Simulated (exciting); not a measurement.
The Ca L₂,₃ edge of atom 1 in CaF2 (Fluorite), space group Fm-3m, with 8 F at 2.37 Å (cubic, site symmetry m-3m), was computed at 4 levels: exchange and screened direct term (singlet BSE), exchange term alone (RPA), independent particles and screened direct term alone. Common settings: exciting, all-electron LAPW+lo, LDA, spinor conduction states, 2×2×2 shifted k points, 26 conduction spinor bands, |G+q| up to 4.5 bohr⁻¹ (5.4 in the exchange term), full RPA screening with nempty = 43, Lorentzian half width 0.25 eV.

Energy from the Kohn–Sham onset, core level to the lowest empty state found on the meshes used; all runs on one relative scale:

| E (eV) | run 1 | run 2 | run 3 | run 4 |
| --- | --- | --- | --- | --- |
| -9.75 | 0.02 | 0.00 | 0.00 | 0.01 |
| -9.50 | 0.03 | 0.00 | 0.00 | 0.01 |
| -9.25 | 0.03 | 0.00 | 0.00 | 0.01 |
| -9.00 | 0.04 | 0.00 | 0.00 | 0.01 |
| -8.75 | 0.05 | 0.00 | 0.00 | 0.01 |
| -8.50 | 0.07 | 0.00 | 0.00 | 0.02 |
| -8.25 | 0.10 | 0.00 | 0.00 | 0.02 |
| -8.00 | 0.16 | 0.00 | 0.00 | 0.03 |
| -7.75 | 0.29 | 0.00 | 0.00 | 0.03 |
| -7.50 | 0.66 | 0.00 | 0.00 | 0.05 |
| -7.25 | 1.24 | 0.00 | 0.00 | 0.09 |
| -7.00 | 1.00 | 0.00 | 0.00 | 0.16 |
| -6.75 | 0.70 | 0.00 | 0.00 | 0.19 |
| -6.50 | 1.07 | 0.00 | 0.00 | 0.13 |
| -6.25 | 1.49 | 0.00 | 0.00 | 0.14 |
| -6.00 | 0.87 | 0.00 | 0.00 | 0.20 |
| -5.75 | 0.40 | 0.00 | 0.00 | 0.35 |
| -5.50 | 0.21 | 0.00 | 0.00 | 0.82 |
| -5.25 | 0.13 | 0.00 | 0.00 | 1.48 |
| -5.00 | 0.10 | 0.00 | 0.00 | 0.72 |
| -4.75 | 0.08 | 0.00 | 0.00 | 0.31 |
| -4.50 | 0.07 | 0.00 | 0.00 | 0.17 |
| -4.25 | 0.08 | 0.00 | 0.00 | 0.12 |
| -4.00 | 0.11 | 0.00 | 0.00 | 0.11 |
| -3.75 | 0.19 | 0.00 | 0.00 | 0.12 |
| -3.50 | 0.41 | 0.00 | 0.00 | 0.18 |
| -3.25 | 0.40 | 0.00 | 0.00 | 0.36 |
| -3.00 | 0.26 | 0.00 | 0.00 | 0.34 |
| -2.75 | 0.35 | 0.01 | 0.00 | 0.23 |
| -2.50 | 0.67 | 0.01 | 0.00 | 0.27 |
| -2.25 | 0.42 | 0.01 | 0.00 | 0.48 |
| -2.00 | 0.17 | 0.01 | 0.00 | 1.18 |
| -1.75 | 0.09 | 0.01 | 0.00 | 1.68 |
| -1.50 | 0.06 | 0.01 | 0.00 | 0.71 |
| -1.25 | 0.04 | 0.01 | 0.00 | 0.31 |
| -1.00 | 0.03 | 0.01 | 0.01 | 0.17 |
| -0.75 | 0.03 | 0.01 | 0.01 | 0.11 |
| -0.50 | 0.03 | 0.01 | 0.01 | 0.09 |
| -0.25 | 0.03 | 0.02 | 0.01 | 0.08 |
| 0.00 | 0.02 | 0.02 | 0.01 | 0.06 |
| 0.25 | 0.02 | 0.03 | 0.01 | 0.05 |
| 0.50 | 0.02 | 0.03 | 0.01 | 0.04 |
| 0.75 | 0.02 | 0.05 | 0.02 | 0.03 |
| 1.00 | 0.02 | 0.09 | 0.03 | 0.03 |
| 1.25 | 0.02 | 0.16 | 0.05 | 0.03 |
| 1.50 | 0.02 | 0.20 | 0.06 | 0.03 |
| 1.75 | 0.01 | 0.21 | 0.06 | 0.03 |
| 2.00 | 0.01 | 0.23 | 0.06 | 0.02 |
| 2.25 | 0.02 | 0.36 | 0.07 | 0.02 |
| 2.50 | 0.01 | 0.52 | 0.11 | 0.02 |
| 2.75 | 0.01 | 0.64 | 0.15 | 0.02 |
| 3.00 | 0.02 | 0.55 | 0.19 | 0.03 |
| 3.25 | 0.02 | 0.54 | 0.19 | 0.03 |
| 3.50 | 0.03 | 0.47 | 0.20 | 0.04 |
| 3.75 | 0.02 | 0.52 | 0.17 | 0.03 |
| 4.00 | 0.03 | 0.74 | 0.22 | 0.04 |
| 4.25 | 0.02 | 0.57 | 0.34 | 0.03 |
| 4.50 | 0.02 | 0.33 | 0.55 | 0.03 |
| 4.75 | 0.02 | 0.21 | 0.43 | 0.03 |
| 5.00 | 0.02 | 0.21 | 0.30 | 0.03 |
| 5.25 | 0.02 | 0.21 | 0.26 | 0.03 |
| 5.50 | 0.02 | 0.18 | 0.22 | 0.03 |
| 5.75 | 0.02 | 0.19 | 0.17 | 0.03 |
| 6.00 | 0.02 | 0.27 | 0.18 | 0.03 |
| 6.25 | 0.02 | 0.32 | 0.22 | 0.03 |
| 6.50 | 0.02 | 0.36 | 0.28 | 0.02 |
| 6.75 | 0.02 | 0.31 | 0.31 | 0.03 |
| 7.00 | 0.02 | 0.32 | 0.33 | 0.03 |
| 7.25 | 0.02 | 0.29 | 0.33 | 0.03 |
| 7.50 | 0.02 | 0.34 | 0.30 | 0.03 |
| 7.75 | 0.02 | 0.39 | 0.42 | 0.03 |
| 8.00 | 0.02 | 0.27 | 0.64 | 0.03 |
| 8.25 | 0.03 | 0.16 | 0.74 | 0.04 |
| 8.50 | 0.03 | 0.12 | 0.48 | 0.05 |
| 8.75 | 0.04 | 0.09 | 0.31 | 0.05 |
| 9.00 | 0.03 | 0.08 | 0.22 | 0.05 |
| 9.25 | 0.03 | 0.07 | 0.17 | 0.04 |
| 9.50 | 0.03 | 0.06 | 0.13 | 0.04 |
| 9.75 | 0.03 | 0.07 | 0.14 | 0.04 |
| 10.00 | 0.03 | 0.06 | 0.12 | 0.04 |
| 10.25 | 0.03 | 0.07 | 0.13 | 0.05 |
| 10.50 | 0.03 | 0.07 | 0.13 | 0.04 |
| 10.75 | 0.03 | 0.06 | 0.11 | 0.03 |
| 11.00 | 0.03 | 0.07 | 0.11 | 0.03 |
| 11.25 | 0.03 | 0.07 | 0.12 | 0.04 |
| 11.50 | 0.03 | 0.06 | 0.10 | 0.04 |
| 11.75 | 0.04 | 0.06 | 0.09 | 0.05 |
| 12.00 | 0.04 | 0.05 | 0.08 | 0.06 |
| 12.25 | 0.04 | 0.05 | 0.07 | 0.05 |
| 12.50 | 0.04 | 0.06 | 0.07 | 0.05 |
| 12.75 | 0.04 | 0.09 | 0.11 | 0.05 |
| 13.00 | 0.03 | 0.07 | 0.10 | 0.05 |
| 13.25 | 0.03 | 0.07 | 0.09 | 0.04 |
| 13.50 | 0.04 | 0.07 | 0.09 | 0.05 |
| 13.75 | 0.04 | 0.07 | 0.09 | 0.05 |
| 14.00 | 0.03 | 0.07 | 0.08 | 0.05 |
| 14.25 | 0.03 | 0.11 | 0.11 | 0.04 |
| 14.50 | 0.02 | 0.16 | 0.18 | 0.03 |
| 14.75 | 0.02 | 0.13 | 0.20 | 0.03 |
| 15.00 | 0.02 | 0.10 | 0.16 | 0.03 |
| 15.25 | 0.02 | 0.09 | 0.14 | 0.03 |
| 15.50 | 0.02 | 0.09 | 0.13 | 0.03 |

Which run is which, and why?

Run 1: screened direct term alone; highest local maximum in the window at -6.3 eV. Run 2: independent particles; highest local maximum in the window at 4.0 eV. Run 3: exchange term alone (RPA); highest local maximum in the window at 8.2 eV. Run 4: exchange and screened direct term (singlet BSE); highest local maximum in the window at -1.8 eV. The attractive direct term pulls weight down: the curves pass 0.27 at -7.8, 2.2, 4.2 and -5.8 eV in the order of the runs. Exchange is repulsive: the centre of weight of the curve lies at -1.7 eV with it and at -4.0 eV without it. In the runs without the direct term the fine structure is partly noise of the 8-point mesh. Exchange alone moves the bare spectrum by 71 % r.m.s., towards higher energy.

Measured cost of this study's runs, whether or not they are used above (exciting, LDA, LAPW, spin-orbit, CaF2, 3 atoms), on shared hosts:

| run | k-mesh | empty bands | hardware | runs | wall time |
| --- | --- | --- | --- | --- | --- |
| SCF | 4×4×4 | – | 8 MPI ranks of Arm Neoverse V1 | 2 | 32 to 36 s each |
| core-level BSE | 2×2×2 | 26 | 8 MPI ranks of Arm Neoverse V1 | 1 | 25 min |
| independent-particle core spectrum, from stored matrix elements | 2×2×2 | 26 | 8 threads of Arm Neoverse V1 | 1 | 1.5 s |
| core-level BSE without the direct term, from stored matrix elements | 2×2×2 | 26 | 8 threads of Arm Neoverse V1 | 1 | 3 s |
| core-level BSE without exchange, from stored matrix elements | 2×2×2 | 26 | 8 threads of Arm Neoverse V1 | 1 | 3 s |

Each time is that of one step. Some steps read the files of earlier runs, which need not all be listed here.

[Hosts, paths, dates, database ids (printed as entryN), source tags and the programs' standing remarks are cut or masked in the printed files.]
